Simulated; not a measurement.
Related calculations, starting from WS2 (Tungstenite).

It takes space group P6_3/mmc (No. 194, hexagonal). The conventional cell has a = 3.153 Å, b = 3.153 Å, c = 12.323 Å, α = 90.00°, β = 90.00°, γ = 120.00°. Nearest to W lie 6 S at 2.40 Å. Nearest to S lie 3 W at 2.40 Å. Farther neighbours and most contacts between anions are not listed.

```
W S
1.0
     3.15320    0.00000    0.00000
    -1.57660    2.73075    0.00000
     0.00000    0.00000   12.32300
W S
2 4
Direct
  0.33333 0.66667 0.25000
  0.66667 0.33333 0.75000
  0.33333 0.66667 0.62250
  0.66667 0.33333 0.12250
  0.33333 0.66667 0.87750
  0.66667 0.33333 0.37750
```

The cell and positions come from the Crystallography Open Database and are kept as given unless a step says otherwise. Spin-orbit coupling is left out unless a run names it.

Gaps on one mesh (6×6×2 mesh, 442 empty bands, screening to 150 eV, PAW set soft_1 files) as the start is changed. Program: an electronic-structure code.

```
                                  run  exact-exchange fraction  start gap (eV)  G0W0 gap (eV)
                                  PBE                        0           0.978          1.370
PBE with 15 % screened exact exchange                     0.15           1.284          1.491
PBE with 20 % screened exact exchange                      0.2           1.392          1.532
PBE with 75 % screened exact exchange                     0.75           2.728          1.974
PBE with 90 % screened exact exchange                      0.9           3.141          2.094
```

Fit the last column against the exact-exchange fraction by a straight line and predict the withheld run, PBE with 10 % screened exact exchange (exact-exchange fraction = 0.1). How good is the prediction?

Least squares: the means are x = 0.4 and y = 1.692 eV; Σ(x − x̄)(y − ȳ) = 0.5107 and Σ(x − x̄)² = 0.635, so the slope is 0.8042.

G0W0: 1.370 +0.8042 x eV, with an r.m.s. residual of 0.001 eV. It predicts 1.451 eV; the run gave 1.451 eV, a miss of +0.000 eV, 0 % of the range of the series. The prediction is good.

The start's gap rises by 2.42 eV per unit and the G0W0 gap by 0.80 eV, 33 % of it: G0W0 removes part of the dependence on its start, not all.

Limits: not at the basis limit; no spin-orbit coupling; coarse k mesh.

Measured cost of this study's runs, whether or not they are used above (G0W0, WS2, 6 atoms, k-mesh 6×6×2, cutoff 420 eV, 442 empty bands, screening cutoff 150 eV, contour deformation), all on 1 × NVIDIA H100 80GB HBM3 (shared by up to 3 runs) with 4 threads of AMD EPYC 7R13 (Zen 3), shared host:

| level | runs | wall time |
| --- | --- | --- |
| PBE | 1 | 27 s |
| screened hybrid | 5 | 48 to 62 s each |

[Paths, hosts, dates, memory and timing lines, banners, echoed tables and standing remarks are left out of the program output.]

[Logs are printed without paths, hosts, clocks, repeated set-up lines and the standing remarks that a program may print on its own settings, such as how far it seeks lower states.]

[Runs of the session that timed out or met a known fault of the program may be left out.]

[Cells called generated may have been cut or substituted from an entry of the Crystallography Open Database or the Materials Project.]

[Hosts, paths, dates, database ids (printed as entryN), source tags and the programs' standing remarks are cut or masked in the printed files.]
